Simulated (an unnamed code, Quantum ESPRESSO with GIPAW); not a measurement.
# 7Li and 1H NMR of substituted Li6ZnO4, part 2 of 2

The unnamed code and Quantum ESPRESSO with GIPAW; PBEsol.

So far. Step 2 (Field gradients): The largest coupling is 9.1 MHz, on Zn1 (Zn[4]).

## (3) Ground state in pw.x

Level of this step: DFT, PBEsol, plane-wave PAW (pslibrary 1.0.0 recipes), scalar-relativistic, ground state (Quantum ESPRESSO with GIPAW).

The magnetic response is built on the occupied wave functions of its own program, converged tightly since errors pass straight into the currents.

A patched development version of Quantum ESPRESSO. The PAW files were made with ld1.x from the pslibrary 1.0.0 recipes, with GIPAW reconstruction switched on.

Contents of scf.in:

```
&control
  calculation = 'scf'
  prefix = 'x'
  outdir = './tmp/'
  pseudo_dir = './'
/
&system
  ibrav = 0
  nat = 23
  ntyp = 4
  ecutwfc = 50
  ecutrho = 330
  nbnd = 50
  nosym = .true.
/
&electrons
  conv_thr = 1.0d-09
  mixing_beta = 0.7
  electron_maxstep = 100
/
ATOMIC_SPECIES
  Zn 65.380 Zn.pbesol-dn-kjpaw_psl.1.0.0-gipaw.UPF
  H 1.008 H.pbesol-kjpaw_psl.1.0.0-gipaw.UPF
  Li 6.940 Li.pbesol-sl-kjpaw_psl.1.0.0-gipaw.UPF
  O 15.999 O.pbesol-n-kjpaw_psl.1.0.0-gipaw.UPF
CELL_PARAMETERS angstrom
  6.25973324 0.00000675 0.03937273
  0.00000675 6.47765822 -0.00001988
  0.02799590 -0.00001413 4.58619271
ATOMIC_POSITIONS crystal
  Zn 1.00993265 0.99892725 0.51331089
  H 0.59059736 0.49892395 0.29314274
  Li 0.47400980 0.49892656 0.92317251
  Li 0.77179781 0.21737859 0.00200062
  Li 0.00924521 0.49892414 0.96372927
  Li 0.49812673 0.99892398 0.54447973
  Li 0.72974469 0.73742035 0.51905839
  Li 0.29004335 0.27989461 0.49513674
  Li 0.23129857 0.77699502 1.00166837
  Li 0.72974149 0.26043006 0.51906059
  Li 0.77179898 0.78047160 1.00199697
  Li 0.23130050 0.22085544 0.00167114
  Li 0.29004506 0.71795365 0.49513643
  Li 0.50276373 0.99892302 0.03678615
  Li 1.00636494 0.49892495 0.47242774
  O 0.74542951 0.49892597 0.24344443
  O 0.26771927 0.99892316 0.28061736
  O 0.50412424 0.76435655 0.78008898
  O 0.00105118 0.73267777 0.72630556
  O 1.00104989 0.26517273 0.72630327
  O 0.24642999 0.49892467 0.22017062
  O 0.50412332 0.23349056 0.78009136
  O 0.74390773 0.99892342 0.28486814
K_POINTS automatic
  2 2 2 1 1 1
```

Run with:

```
mpirun -np 4 pw.x -nk 2 -in scf.in > scf.out
```

Output:

```text
bravais-lattice index     =            0
     lattice parameter (alat)  =      11.8294  a.u.
     unit-cell volume          =    1254.8912 (a.u.)^3
     number of atoms/cell      =           23
     number of atomic types    =            4
     number of electrons       =       100.00
     number of Kohn-Sham states=           50
     kinetic-energy cutoff     =      50.0000  Ry
     charge density cutoff     =     330.0000  Ry
     scf convergence threshold =      1.0E-09
     mixing beta               =       0.7000
     number of iterations used =            8  plain     mixing
     Exchange-correlation= SLA-PW-PSX-PSC
                           (   1   4  10   8   0   0   0)
[...]
Zn               12.00    65.38000     Zn( 1.00)
     H                 1.00     1.00800     H ( 1.00)
     Li                3.00     6.94000     Li( 1.00)
     O                 6.00    15.99900     O ( 1.00)

     No symmetry found
[...]
number of k points=     4
[...]
Dense  grid:   127031 G-vectors     FFT dimensions: (  72,  72,  54)

     Smooth grid:    59965 G-vectors     FFT dimensions: (  54,  60,  40)

     Check: negative core charge=   -0.000004

     Initial potential from superposition of free atoms

     starting charge      99.9340, renormalised to     100.0000
     Starting wfcs are  107 randomized atomic wfcs

     Self-consistent Calculation

     iteration #  1     ecut=    50.00 Ry     beta= 0.70
     Davidson diagonalization with overlap
     ethr =  1.00E-02,  avg # of iterations =  2.0

     total energy              =    -764.81396854 Ry
     estimated scf accuracy    <       4.19687047 Ry

     iteration #  2     ecut=    50.00 Ry     beta= 0.70
     Davidson diagonalization with overlap
     ethr =  4.20E-03,  avg # of iterations =  5.5

     total energy              =    -766.15372897 Ry
     estimated scf accuracy    <       5.41716874 Ry

     iteration #  3     ecut=    50.00 Ry     beta= 0.70
     Davidson diagonalization with overlap
     ethr =  4.20E-03,  avg # of iterations =  2.0

     total energy              =    -766.04924882 Ry
     estimated scf accuracy    <       1.11119485 Ry

     iteration #  4     ecut=    50.00 Ry     beta= 0.70
     Davidson diagonalization with overlap
     ethr =  1.11E-03,  avg # of iterations =  6.8

     total energy              =    -767.30296115 Ry
     estimated scf accuracy    <       1.38632941 Ry

     iteration #  5     ecut=    50.00 Ry     beta= 0.70
     Davidson diagonalization with overlap
     ethr =  1.11E-03,  avg # of iterations =  1.0

     total energy              =    -766.74393504 Ry
     estimated scf accuracy    <       0.89555534 Ry

     iteration #  6     ecut=    50.00 Ry     beta= 0.70
     Davidson diagonalization with overlap
     ethr =  8.96E-04,  avg # of iterations =  4.8

     total energy              =    -767.17380911 Ry
     estimated scf accuracy    <       0.45329129 Ry

[...]
total energy              =    -767.17423174 Ry
[...]
iteration # 27     ecut=    50.00 Ry     beta= 0.70
     Davidson diagonalization with overlap
     ethr =  5.09E-12,  avg # of iterations =  4.5

     total energy              =    -767.17423174 Ry
     estimated scf accuracy    <          9.5E-09 Ry

     iteration # 28     ecut=    50.00 Ry     beta= 0.70
     Davidson diagonalization with overlap
     ethr =  5.09E-12,  avg # of iterations =  2.0

     total energy              =    -767.17423173 Ry
     estimated scf accuracy    <          6.5E-09 Ry

     iteration # 29     ecut=    50.00 Ry     beta= 0.70
     Davidson diagonalization with overlap
     ethr =  5.09E-12,  avg # of iterations =  4.0

     End of self-consistent calculation
     [one-electron energies left out]

!    total energy              =    -767.17423173 Ry
     total all-electron energy =     -4986.462607 Ry
     estimated scf accuracy    <          7.7E-11 Ry

     The total energy is the sum of the following terms:
     one-electron contribution =    -280.60130795 Ry
     hartree contribution      =     181.17814365 Ry
     xc contribution           =    -153.84367354 Ry
     ewald contribution        =    -348.72337808 Ry
     one-center paw contrib.   =    -165.18401582 Ry

     convergence has been achieved in  29 iterations
[...]
JOB DONE.
```

## (4) Shieldings

A weak, long-wave magnetic field induces currents, and the field that they make at each nucleus is its shielding.

Contents of nmr.in:

```
&inputgipaw
  job = 'nmr'
  prefix = 'x'
  tmp_dir = './tmp/'
  restart_mode = 'from_scratch'
  verbosity = 'low'
  q_gipaw = 0.01
  spline_ps = .true.
  conv_threshold = 1.0d-12
  use_nmr_macroscopic_shape = .false.
  pawproj(1) = .true.
  pawproj(2) = .true.
  pawproj(3) = .true.
  pawproj(4) = .true.
/
```

Run with:

```
mpirun -np 4 gipaw.x -in nmr.in > nmr.out
```

Output:

```text
[banner, memory and clock lines left out]
[a note of our patched build left out]

     Parallelizing q-star over 1 images

     IMPORTANT: XC functional enforced from input :
     Exchange-correlation= PBESOL
                           (   1   4  10   8   0   0   0)
     Any further DFT definition will be discarded
     Please, verify this is what you really want

     Check: negative core charge=   -0.000004
[...]
projs nearly linearly dependent: l=0  n1,n2= 1, 2  s=  0.99970544
[...]
alpha_pv=     84.8194 eV

     spline_ps is .false., expect some extrapolation errors

     q-space interpolation up to    60.00 Rydberg

     GIPAW job: nmr
     NMR macroscopic correction: no
[...]
Computing the magnetic susceptibility     isolve=0    ethr=  0.1000E-11
     Starting from scratch
     k-point #    1 of     4      pool #  1
[...]
End of magnetic susceptibility calculation

     f-sum rule (1st term):
           -75.6657         -0.0000          0.0114
            -0.0000        -75.7518         -0.0000
             0.0106         -0.0000        -75.7841

     f-sum rule (2nd term):
            -0.8309          0.0000         -0.0083
             0.0000         -0.8406          0.0000
            -0.0084          0.0000         -0.8406

     f-sum rule (should be   -76.7064):
           -76.4966          0.0000          0.0030
             0.0000        -76.5925          0.0000
             0.0022          0.0000        -76.6247

[... susceptibilities left out ...]
     Contributions to the NMR chemical shifts: -------------------------------

     Macroscopic shape contribution in ppm:                    0.00
             0.0000          0.0000          0.0000
             0.0000          0.0000          0.0000
             0.0000          0.0000          0.0000

     Core contribution in ppm:

     Atom  1  Zn  pos: (  1.012209  1.033683  0.382419)  core sigma:        2274.59
     Atom  2  H   pos: (  0.591897  0.516283  0.218480)  core sigma:           0.00
     Atom  3  Li  pos: (  0.478130  0.516284  0.679329)  core sigma:           0.00
     Atom  4  Li  pos: (  0.771792  0.224943  0.006319)  core sigma:           0.00
     Atom  5  Li  pos: (  0.013556  0.516281  0.706119)  core sigma:           0.00
     Atom  6  Li  pos: (  0.500553  1.033679  0.402035)  core sigma:           0.00
     Atom  7  Li  pos: (  0.732052  0.763077  0.384868)  core sigma:           0.00
[...]
Atom 15  Li  pos: (  1.008458  0.516284  0.352445)  core sigma:           0.00
     Atom 16  O   pos: (  0.746504  0.516286  0.183043)  core sigma:         270.50
     Atom 17  O   pos: (  0.268970  1.033679  0.207271)  core sigma:         270.50
     Atom 18  O   pos: (  0.507604  0.790950  0.574689)  core sigma:         270.50
     Atom 19  O   pos: (  0.004300  0.758168  0.532121)  core sigma:         270.50
     Atom 20  O   pos: (  1.004279  0.274398  0.538411)  core sigma:         270.50
     Atom 21  O   pos: (  0.247410  0.516284  0.162853)  core sigma:         270.50
     Atom 22  O   pos: (  0.507602  0.241613  0.574693)  core sigma:         270.50
     Atom 23  O   pos: (  0.745168  1.033679  0.213380)  core sigma:         270.50

     Bare contribution in ppm:

     Atom  1  Zn  pos: (  1.012209  1.033683  0.382419)  bare sigma:          34.86
[...]
Atom  2  H   pos: (  0.591897  0.516283  0.218480)  bare sigma:          18.65
[...]
Atom  3  Li  pos: (  0.478130  0.516284  0.679329)  bare sigma:          12.22
[...]
Atom  4  Li  pos: (  0.771792  0.224943  0.006319)  bare sigma:          11.60
[...]
Atom  5  Li  pos: (  0.013556  0.516281  0.706119)  bare sigma:          12.10
[...]
Atom  6  Li  pos: (  0.500553  1.033679  0.402035)  bare sigma:          11.81
[...]
Atom 17  O   pos: (  0.268970  1.033679  0.207271)  para_lq sigma:        -212.73
[...]
Atom 18  O   pos: (  0.507604  0.790950  0.574689)  para_lq sigma:        -213.06
[...]
Atom 19  O   pos: (  0.004300  0.758168  0.532121)  para_lq sigma:        -213.82
[...]
Atom 20  O   pos: (  1.004279  0.274398  0.538411)  para_lq sigma:        -213.82
[...]
Atom 21  O   pos: (  0.247410  0.516284  0.162853)  para_lq sigma:        -215.88
[...]
Atom 22  O   pos: (  0.507602  0.241613  0.574693)  para_lq sigma:        -213.06
[...]
Atom 23  O   pos: (  0.745168  1.033679  0.213380)  para_lq sigma:        -214.60
[...]
Total NMR chemical shifts in ppm: ---------------------------------------
     (adopting the Simpson convention for anisotropy and asymmetry)-----------

     Atom  1  Zn  pos: (  1.012209  1.033683  0.382419)  Total sigma:        1240.16
[...]
Zn      1    anisotropy:   -134.43    eta:    0.0060
[...]
Atom  2  H   pos: (  0.591897  0.516283  0.218480)  Total sigma:          19.64
[...]
H       2    anisotropy:     21.00    eta:    0.0470
[...]
Atom  3  Li  pos: (  0.478130  0.516284  0.679329)  Total sigma:          76.67
[...]
Li      3    anisotropy:     11.52    eta:    0.7169
[...]
Atom  4  Li  pos: (  0.771792  0.224943  0.006319)  Total sigma:          76.71
[...]
Li      4    anisotropy:      7.18    eta:    0.8098
[...]
Atom  5  Li  pos: (  0.013556  0.516281  0.706119)  Total sigma:          76.58
[...]
Li      5    anisotropy:     -7.40    eta:    0.0839
[...]
Atom  6  Li  pos: (  0.500553  1.033679  0.402035)  Total sigma:          75.11
[...]
Li      6    anisotropy:     -1.58    eta:    0.0074
[...]
Atom  7  Li  pos: (  0.732052  0.763077  0.384868)  Total sigma:          76.26
[...]
Li      7    anisotropy:      5.57    eta:    0.5496
[...]
Atom  8  Li  pos: (  0.292252  0.289632  0.364578)  Total sigma:          76.38
[...]
Li      8    anisotropy:      8.14    eta:    0.6955
[...]
Atom  9  Li  pos: (  0.235775  0.804027  0.735310)  Total sigma:          76.49
[...]
Li      9    anisotropy:      5.17    eta:    0.3907
[...]
Atom 10  Li  pos: (  0.732049  0.269491  0.384871)  Total sigma:          76.26
[...]
Atom 11  Li  pos: (  0.776266  0.807625  0.738950)  Total sigma:          76.71
[...]
Atom 12  Li  pos: (  0.231304  0.228540  0.002678)  Total sigma:          76.49
[...]
Atom 13  Li  pos: (  0.292254  0.742933  0.364576)  Total sigma:          76.38
[...]
Atom 14  Li  pos: (  0.502919  1.033679  0.030110)  Total sigma:          75.50
[...]
Li     14    anisotropy:     -2.49    eta:    0.9399
[...]
Atom 15  Li  pos: (  1.008458  0.516284  0.352445)  Total sigma:          75.90
[...]
Li     15    anisotropy:     -4.63    eta:    0.2098
[...]
Atom 16  O   pos: (  0.746504  0.516286  0.183043)  Total sigma:         258.07
[...]
O      16    anisotropy:     40.29    eta:    0.1483
[...]
Atom 17  O   pos: (  0.268970  1.033679  0.207271)  Total sigma:         228.75
[...]
O      17    anisotropy:     -2.52    eta:    0.9079
[...]
Atom 18  O   pos: (  0.507604  0.790950  0.574689)  Total sigma:         184.77
[...]
O      18    anisotropy:    -43.73    eta:    0.5305
[...]
Atom 19  O   pos: (  0.004300  0.758168  0.532121)  Total sigma:         221.44
[...]
O      19    anisotropy:     22.26    eta:    0.4016
[...]
Atom 20  O   pos: (  1.004279  0.274398  0.538411)  Total sigma:         221.44
[...]
Atom 21  O   pos: (  0.247410  0.516284  0.162853)  Total sigma:         177.52
[...]
O      21    anisotropy:    -65.18    eta:    0.4334
[...]
Atom 22  O   pos: (  0.507602  0.241613  0.574693)  Total sigma:         184.77
[...]
Atom 23  O   pos: (  0.745168  1.033679  0.213380)  Total sigma:         222.41
[...]
O      23    anisotropy:    -31.58    eta:    0.0086
[...]
```

This build of gipaw.x prints that it isn't audited and that its numbers are no references by themselves.

The f-sum rule, a check on cutoff and mesh, is missed by at most 0.21 electrons on its diagonal, or 0.009 an atom.

A miss over 0.008 electrons an atom is taken as too large, so these shieldings are not used. Thin k sampling, cutoff and PAW data all enter the sum rule, and none was varied here.

## (5) Sites, surroundings and quadrupolar couplings

The field gradients don't hang on that run, so they can still be read by class. Neighbours count within bond cut-offs, each next neighbour once. C_Q is for 7Li, 2H, 17O and 67Zn.

| atom | surroundings | further | mean bond (Å) | C_Q (MHz) | η_Q |
| --- | --- | --- | --- | --- | --- |
| Zn1 | Zn[4] | nearest cations 8 Li | 1.967 | 9.10 | 0.59 |
| H2 | H of hydroxide | next anion at 2.18 Å | 0.993 | 0.235 | 0.03 |
| Li3 | Li[4] | nearest cations 9 Li | 1.979 | -0.430 | 0.70 |
| Li4 (×2) | Li[4] | nearest cations 5 Li | 1.991 | -0.243 | 0.21 |
| Li5 | Li[4] | nearest cations 6 Li | 1.929 | -0.213 | 0.49 |
| Li6 | Li[4] | nearest cations 6 Li | 1.890 | -0.073 | 0.82 |
| Li7 (×2) | Li[4] | nearest cations 5 Li, 1 Zn | 1.952 | 0.180 | 0.69 |
| Li8 (×2) | Li[4] | nearest cations 6 Li, 1 Zn | 1.997 | 0.234 | 0.51 |
| Li9 (×2) | Li[4] | nearest cations 5 Li | 1.983 | -0.110 | 0.42 |
| Li14 | Li[4] | nearest cations 6 Li | 1.896 | -0.110 | 0.65 |
| Li15 | Li[4] | nearest cations 6 Li | 1.915 | -0.179 | 0.37 |
| O16 | O bound to HLi7 | - | 1.945 | -7.90 | 0.08 |
| O17 | O bound to Li6Zn | - | 1.955 | -2.37 | 0.32 |
| O18 (×2) | O bound to Li7 | - | 1.906 | 0.80 | 0.67 |
| O19 (×2) | O bound to Li6Zn | - | 1.954 | -2.66 | 0.09 |
| O21 | O bound to Li7 | - | 1.960 | -1.01 | 0.43 |
| O23 | O bound to Li6Zn | - | 1.954 | -2.42 | 0.37 |

## (6) Results

- 7Li, Li with 4 neighbours: 13 atoms, mean P_Q 0.20 MHz
- 2H, H of hydroxide: 1 atom, mean P_Q 0.23 MHz
- 17O, O bound to Li7: 3 atoms, mean P_Q 0.92 MHz
- 17O, O bound to Li6Zn: 4 atoms, mean P_Q 2.55 MHz
- 17O, O bound to HLi7: 1 atom, mean P_Q 7.90 MHz
- 67Zn, Zn with 4 neighbours: 1 atom, mean P_Q 9.61 MHz

What this shows: The shieldings were not obtained, since the f-sum rule is missed by 0.21 electrons; the structure and its quadrupolar couplings stand. The cell shrank by 3.8 % in volume. This is a single arrangement with periodic repeats, not an average over the disorder. In tests on four oxide crystals this set-up gave field gradients 4 to 9 % above those of a second PAW code at oxygen, and 6 % below at Al in corundum. Shieldings of H without the shape term lie 6.8 ppm below those of a spherical sample. Hydrogen's values are less sure: it is a fixed classical nucleus here, and the bulk susceptibility matters on its narrow scale.

[Banner, clock, file and message-heading lines were taken out of the pw.x and gipaw.x logs.]

[Logs are printed without paths, hosts, clocks, repeated set-up lines and the standing remarks that a program may print on its own settings, such as how far it seeks lower states.]

[Hosts, paths, dates, database ids (printed as entryN), source tags and the programs' standing remarks are cut or masked in the printed files.]

[Where a shifted k mesh is named, it is that of the shielding runs; field gradients and relaxations by the unnamed code can have run on the unshifted mesh.]

[This study's Quantum ESPRESSO runs used a patched development version (8.0dev).]
